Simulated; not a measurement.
# Charge state +4 of Sb_Li (site 2) in Li5SbO5 (C2/m), part 2 of 2

Aim: the structure, spin and electronic states of Sb_Li (site 2) in Li5SbO5 (C2/m) with charge +4. The model is a cell of 88 host atoms with 1 Li taken out and 1 Sb put in.

Plane-wave PAW DFT, PBEsol; relaxation and single points of a defect supercell at fixed charge in a uniform background.

So far: Set-up; Geometry, PBEsol.

**3. Single point**

Level of this step: plane-wave PAW DFT, PBEsol; single point of a charged defect supercell on the structure relaxed with PBEsol.

The relaxed structure is kept and the sampling changed to a 2×2×2 shifted mesh. This run also reports how far each state near the gap is spread, and the spin density at the nuclei.

The sampling is now a 2×2×2 shifted mesh.

File qp4_M2.point/input.yaml:

```yaml
crystal:
  checkpoint: "../qp4_M2.relax.run"
  host: checkpoint
total_charge: 4
basis:
  ecutwfc: 420
  xc_grid: 2
hamiltonian:
  xc: pbesol
kpoints:
  mp_grid: { grid: [2, 2, 2], shift: [0.5, 0.5, 0.5] }
magnetization:
  spin_polarized: true
  initial_magnetization: 2
  spin_locking: { lock_magnetization: hard }
scf:
  occupations: { method: fermi_dirac, width: 0.01 }
  max_iter: 60
output:
  forces: true
  eigenvalues: true
  charged_corrections:
    epsilon: [3.28, 3.42, 3.24]
    static_epsilon: [[14.06, 0.0, 0.71], [0.0, 11.71, 0.0], [0.71, 0.0, 10.3]]
    defect_position: [0.5, 0.5, 0.75]
  eigenstates: { localisation: true }
  populations: true
  efg: {}
checkpoint:
  read: "../qp4_M2.relax.run"
  write: "../qp4_M2.point.run"
  compress: false
  write_wavefunctions: false
  write_every: 100000
```

Started as:

```sh
$ dft run input.yaml --threads 4 --pin off --max-ram 7536MiB --backend cpu --events-out ev --progress --plain --runs-dir out
```

Numbers of over 12 decimals in the logs are rounded to 6 here.

Log:

```text
[...]
crystal.checkpoint: the structure is that of <dir>, a `relax` run, at its step 11: its result, under pbesol at a charge of 4 e; 88 atoms read, 0 with a starting moment; crystal.structure_sha256 for this input is
Sb: output.efg is read without spin–orbit coupling, which moves field gradients at and beside such atoms by some per cent and up to a factor of two; PAW files take it under magnetization.noncollinear and magnetization.spin_orbit
[...]
Crystal: 88 atoms, lattice volume = 855.080 Å³
Basis set: ecut = 420 eV, 16739 PW (Γ), exchange–correlation on 144×144×160 points (8 copies of the dense FFT grid, shifted against one another)
Bands: 333, of which v1, the nominal top of the filled ones, is band 244 counted from 1 (243 counted from 0)
Symmetry: 1 space group operations
[...]
k-points: 4 of 8 (time reversal used)
[...]
Stability of the state it starts from, as read at its close in the collinear treatment: not read negative (Ritz values of 1 − χ₀K, real part plus size of imaginary part, from 0.98 to 1.1, by its mixing steps under no symmetry); [...]
Starting moments: Σ|m| = 2 μB on 88 of 88 sites; this step starts from the density that it was given
[...]
iter 1 solved again at ethr=2.80e-5 eV; its pass at ethr=3.10e-3 eV (dr2=1.37e-1 eV) is discarded
SCF iter   1: F=—  HF=-88112.427883 eV  |F-HF|=—  |Δ(HF+E_count)|=         —  Δρ=3.88e-3 (↑4.75e-4 ↓3.88e-3)  dr2=1.36e-1  dr2_m=2.93e-2  M=2.000 μB ∫|m|=2.189 μB  β_m=0.30  ethr=2.80e-5  ⟨swp⟩=9.5  Hψ=18531  notcnv=0  defer=96
[...]
spin=Collinear: Kerker preconditioning applied to the charge; magnetization (m = ρ↑ − ρ↓) channel mixes plain (no charge-response kernel on spin).
SCF iter   2: F=—  HF=-88112.420319 eV  |F-HF|=—  |Δ(HF+E_count)|=   7.56e-3  Δρ=1.67e-3 (↑6.16e-4 ↓1.67e-3)  dr2=2.83e-2  dr2_m=5.94e-3  M=2.000 μB ∫|m|=2.180 μB  β_m=0.35  ethr=2.78e-5  ⟨swp⟩=2.0  Hψ=3238  notcnv=0  defer=225
[...]
SCF iter  20: F=-88112.415794 eV  HF=-88112.415794 eV  |F-HF|=4.77e-9  |Δ(HF+E_count)|=   1.37e-9  Δρ=3.94e-7 (↑2.48e-7 ↓3.94e-7)  dr2=8.15e-9  dr2_m=3.02e-10  M=2.000 μB ∫|m|=2.175 μB  ethr=8.48e-12  ⟨swp⟩=2.0  Hψ=4641  notcnv=0
SCF 1 converged in 20 iterations: F = -88112.415794 eV  dr2 = 8.15e-9
[...]
SCF converged after 20 iterations
[...]
Magnetization: 2.0000 μB (245.0000 up, 243.0000 down)
Absolute magnetization: 2.1787 μB (∫|ρ↑−ρ↓|, with the PAW one-centre terms)
[...]
Per-site moments (μB) at R_I (Å): [(1.0638424012379802e-5, 0.805152), (0.000140459, 0.808329), (-5.548424231995369e-5, 0.825977), [... 85 left out ...]
Free energy (F): -88112.415794 eV
[...]
Internal energy: -88112.406810 eV  (E = F + TS)
E sigma→0 (E₀):  -88112.411302 eV
Entropy (-TS):   -0.008984 eV (-0.102 meV/atom)
Fermi energy:    5.260095 (↑ 6.855171, ↓ 5.260095) eV
[...]
--- Forces (eV/Å), atoms counted from 1 ---
  atom   1  Li    -0.00153206     0.00055837    -0.01263516
  atom   2  Li    -0.00007738     0.00255801    -0.00032155
  [... 13 atoms left out ...]
  atom  16  Li     0.00039647     0.00015242     0.00133882
  [... 3 atoms left out ...]
  atom  20  O      0.02493575     0.00815689     0.00757419
  [... 1 atom left out ...]
  atom  22  O      0.04724771     0.02850267     0.01503830
  [... 36 atoms left out ...]
  atom  59  Li     0.01235730    -0.01150025    -0.04311184
  [... 12 atoms left out ...]
  atom  72  Sb     0.00172337    -0.07554439    -0.04306801
  [... 5 atoms left out ...]
  atom  78  Li     0.00196606    -0.00073921     0.00163074
  atom  79  Sb     0.00065584    -0.07818104     0.00323407
  [... 3 atoms left out ...]
  atom  83  Sb    -0.00909628    -0.07827567     0.04151523
  atom  84  O     -0.04407702     0.02863664    -0.02268340
  [... 2 atoms left out ...]
  atom  87  O     -0.02646394     0.01185315    -0.00742190
  [... 1 atom left out ...]
  max |Σ_I F_I| component: 7.06e-6 eV/Å
--- PAW observables at the nuclei: V_zz in 10²¹ V/m², potentials from the cell's mean, atoms counted from 1 ---
  [... 30 lines on atoms farther from the defect left out ...]
  atom  16  Li V_zz =    +0.221810   η = 0.9752   by run symmetry: allowed
            electrostatic potential = -169.697552 V   contact ρ = 92.987796 e/Å³   contact ρ_s (e/Å³): all electrons -0.001017, valence -0.000956
  [... 6 lines on atoms farther from the defect left out ...]
  atom  20  O  V_zz =    -7.189020   η = 0.9102   by run symmetry: allowed
[...]
atom  22  O  V_zz =    -6.674251   η = 0.9859   by run symmetry: allowed
[...]
atom  59  Li V_zz =    -0.129514   η = 0.7188   by run symmetry: allowed
[...]
atom  72  Sb V_zz =    +6.455807   η = 0.5847   by run symmetry: allowed
[...]
atom  78  Li V_zz =    +0.221849   η = 0.9806   by run symmetry: allowed
[...]
atom  79  Sb V_zz =    -9.071069   η = 0.3081   by run symmetry: allowed
[...]
atom  83  Sb V_zz =    +6.456071   η = 0.5893   by run symmetry: allowed
[...]
atom  84  O  V_zz =    -6.678575   η = 0.9858   by run symmetry: allowed
[...]
atom  87  O  V_zz =    -7.194736   η = 0.9091   by run symmetry: allowed
[...]
--- Charged-cell corrections in eV (Makov–Payne, q = +4.000 e, ε = [3.280, 3.420, 3.240] of the electrons, [[14.060, 0.000, 0.710], [0.000, 11.710, 0.000], [0.710, 0.000, 10.300]] with the ions) ---
[...]
F Makov-Payne    = n/a  (the rows are of the electrons' constant alone; dft place-levels tells what screens the charge)
[...]
--- Band table (eV; the first three rows and the last of 8) ---
[...]
[... further k-points left out ...]
--- Löwdin populations: 88 sites ---
  site symbol       q [e]    m [muB]
     0     Li      2.2500    -0.0009
     1     Li      2.2341    -0.0021
  [... 13 atoms left out ...]
    15     Li      2.2534    -0.0014
  [... 3 atoms left out ...]
    19      O      6.8559     0.0770
  [... 1 atom left out ...]
    21      O      6.8750     0.0590
  [... 36 atoms left out ...]
    58     Li      2.2548     0.0001
  [... 12 atoms left out ...]
    71     Sb     12.8512    -0.0035
  [... 5 atoms left out ...]
    77     Li      2.2534    -0.0014
    78     Sb     13.4416     0.2166
  [... 3 atoms left out ...]
    82     Sb     12.8513    -0.0035
    83      O      6.8750     0.0590
  [... 2 atoms left out ...]
    86      O      6.8560     0.0768
  [... 1 atom left out ...]
  spilling = 0.008749 (of n_electrons = 488.000000)
```

The job ended after 9.4 min (4 threads of Arm Neoverse N1, shared host; peak memory 5.6 GiB; 37 min of CPU time).

Under PBEsol at a 2×2×2 shifted mesh the largest force component on this structure is 0.08 eV/Å.

States next to the filling edge at the first k-point, on the run's own zero (eigenstates.tsv). The participation number counts the atoms that a state is spread over, of 88; bands count from 0.

```csv
spin,band,energy (eV),occupation,participation,largest share on,share
down,237,5.060,1.00,16.3,O52,0.10
down,238,5.136,1.00,40.8,O44,0.04
down,239,5.141,1.00,31.0,O40,0.05
down,240,5.208,0.99,28.0,O65,0.05
down,241,5.213,0.99,25.3,O53,0.06
down,242,5.247,0.78,20.2,O8,0.08
down,243,5.303,0.01,27.3,O21,0.06
down,244,5.370,0.00,20.7,Sb79,0.16
down,245,8.675,0.00,32.3,Sb83,0.08
down,246,9.049,0.00,29.3,Sb72,0.08
down,247,9.232,0.00,39.9,Sb39,0.06
up,239,5.076,1.00,21.3,O85,0.07
up,240,5.099,1.00,18.2,O8,0.08
up,241,5.110,1.00,29.5,O31,0.06
up,242,5.144,1.00,26.9,O31,0.06
up,243,5.191,1.00,34.4,O21,0.04
up,244,5.199,1.00,38.4,O51,0.05
up,245,8.637,0.00,32.5,Sb83,0.08
up,246,9.015,0.00,29.4,Sb72,0.08
up,247,9.195,0.00,40.6,Sb39,0.06
up,248,9.482,0.00,10.3,Sb79,0.26
up,249,9.522,0.00,36.7,Sb39,0.06
```

Löwdin populations of the atoms near the centre, and their excess over far atoms of the same element, which can also hold differences between inequivalent host sites (the log counts sites from 0):

```
atom  distance from the centre (Å)  electrons  excess
Sb79                          0.66     13.442   0.597
 O22                          1.89      6.875  -0.140
 O84                          1.89      6.875  -0.140
 O20                          1.94      6.856  -0.159
 O87                          1.94      6.856  -0.159
Li16                          2.87      2.253   0.006
Li78                          2.87      2.253   0.006
Sb72                          3.01     12.851   0.006
```

The largest moments in the atoms' spheres: O20 0.07, O87 0.07, O42 0.07, O43 0.07, O84 0.05, O22 0.05 μB.

Contact couplings A = (2/3) μ0 ge μB gN μN ρs / (2S h), for each element's most abundant magnetic isotope:

| atom | isotope | distance from the centre (Å) | contact spin density (e/Å³) | A (MHz) |
| --- | --- | --- | --- | --- |
| Sb79 | 121Sb | 0.66 | 21.3 | 1697.9 |
| Sb17 | 121Sb | 4.95 | -0.428 | -34.2 |
| Sb6 | 121Sb | 4.95 | -0.428 | -34.2 |
| Sb50 | 121Sb | 5.18 | -0.378 | -30.2 |
| Sb39 | 121Sb | 5.18 | -0.378 | -30.1 |
| Sb61 | 121Sb | 5.16 | -0.363 | -29.0 |
| Sb28 | 121Sb | 5.17 | -0.363 | -28.9 |
| Sb72 | 121Sb | 3.01 | -0.209 | -16.6 |
| Sb83 | 121Sb | 3.01 | -0.208 | -16.6 |
| O20 | 17O | 1.94 | 0.0268 | -1.2 |

From the caveats of place-levels on the PBEsol run of this state at a 2×2×2 shifted mesh, each cut to its opening words:

- charge +4 (2 μB): it parts from the run at its places by a charge that spreads by about 2.6 Å along one vector (1.3 Å or more is wide), by its potential at epsilon [3.28, 3.42, [...]
- charge +4 (2 μB): its alignment with the host at atomic sites is doubtful: the mean over the far sites moves by +0.0675 eV from their farther parts to their nearer, more than [...]
- charge +4 (2 μB): the far atoms show a dipole or second moment of the defect's charge, for which the correction takes or leaves out 0.221 eV: further moments aren't read, and [...]
- charge +4 (2 μB): its displacements don't fall off away from the defect: farther atoms stand 0.053 Å off the host's places

**4. Results**

| Item | Value |
| --- | --- |
| charge | +4 |
| total moment | 2.00 μB, locked in the input |
| energy gained in the first finished relaxation of this state as set up | 5.13 eV, from the randomly displaced start |
| largest displacement from the ideal sites | 0.66 Å |
| neighbours of Sb79 | O 2.03, O 2.03, O 2.06, O 2.06, Li 2.81, Li 2.81 Å |
| move of Sb79 off its site | 0.66 Å |
| states at the filling edge | filled in part |
| largest moment in an atom's sphere | 0.07 μB on O20; 3 others come within a tenth of that |

**Reading.** At charge +4 the cell relaxes by 5.13 eV from its start (a figure that depends in part on that start) in its first finished relaxation; after the last one (PBEsol) atoms stand up to 0.66 Å from the ideal sites. place-levels (PBEsol) holds charge +4 at 0 μB (lowest) and 2 μB (0.06 eV over the lowest), and puts (+4/+3) at 0.00 eV (with band filling) (no change of the lowest state) above the valence top, with a gap of 3.13 eV. The energy fell by 5.130 eV from the randomly displaced start; against the sites as typed, Sb79 ends farthest off, by 0.66 Å, once the mean shift is taken out. Sb79 ends 0.66 Å from where it was put, so the defect's name tells the start alone. Under PBEsol at a 2×2×2 shifted mesh, some levels at the filling edge are filled in part, under a smearing of 0.01 eV. Under PBEsol the spin or a carrier reads as spread out; as far as it is, those hyperfine couplings shrink as the cell grows and aren't those of a centre alone. Limits: the images are only 8.1 Å apart; PBEsol makes the gap too small and tends to spread out bound carriers; spin–orbit coupling, which can matter with heavy atoms, is left out.

[Logs are printed without paths, hosts, clocks, repeated set-up lines and the standing remarks that a program may print on its own settings, such as how far it seeks lower states.]

[Hosts, paths, dates, database ids (printed as entryN), source tags and the programs' standing remarks are cut or masked in the printed files.]

[A defect's name tells the site on which it was built; relaxed atoms can leave that site.]

[For some hosts the program warned that the k-mesh of the response run may be too coarse for force constants and the static dielectric constant; such warnings are not shown here.]
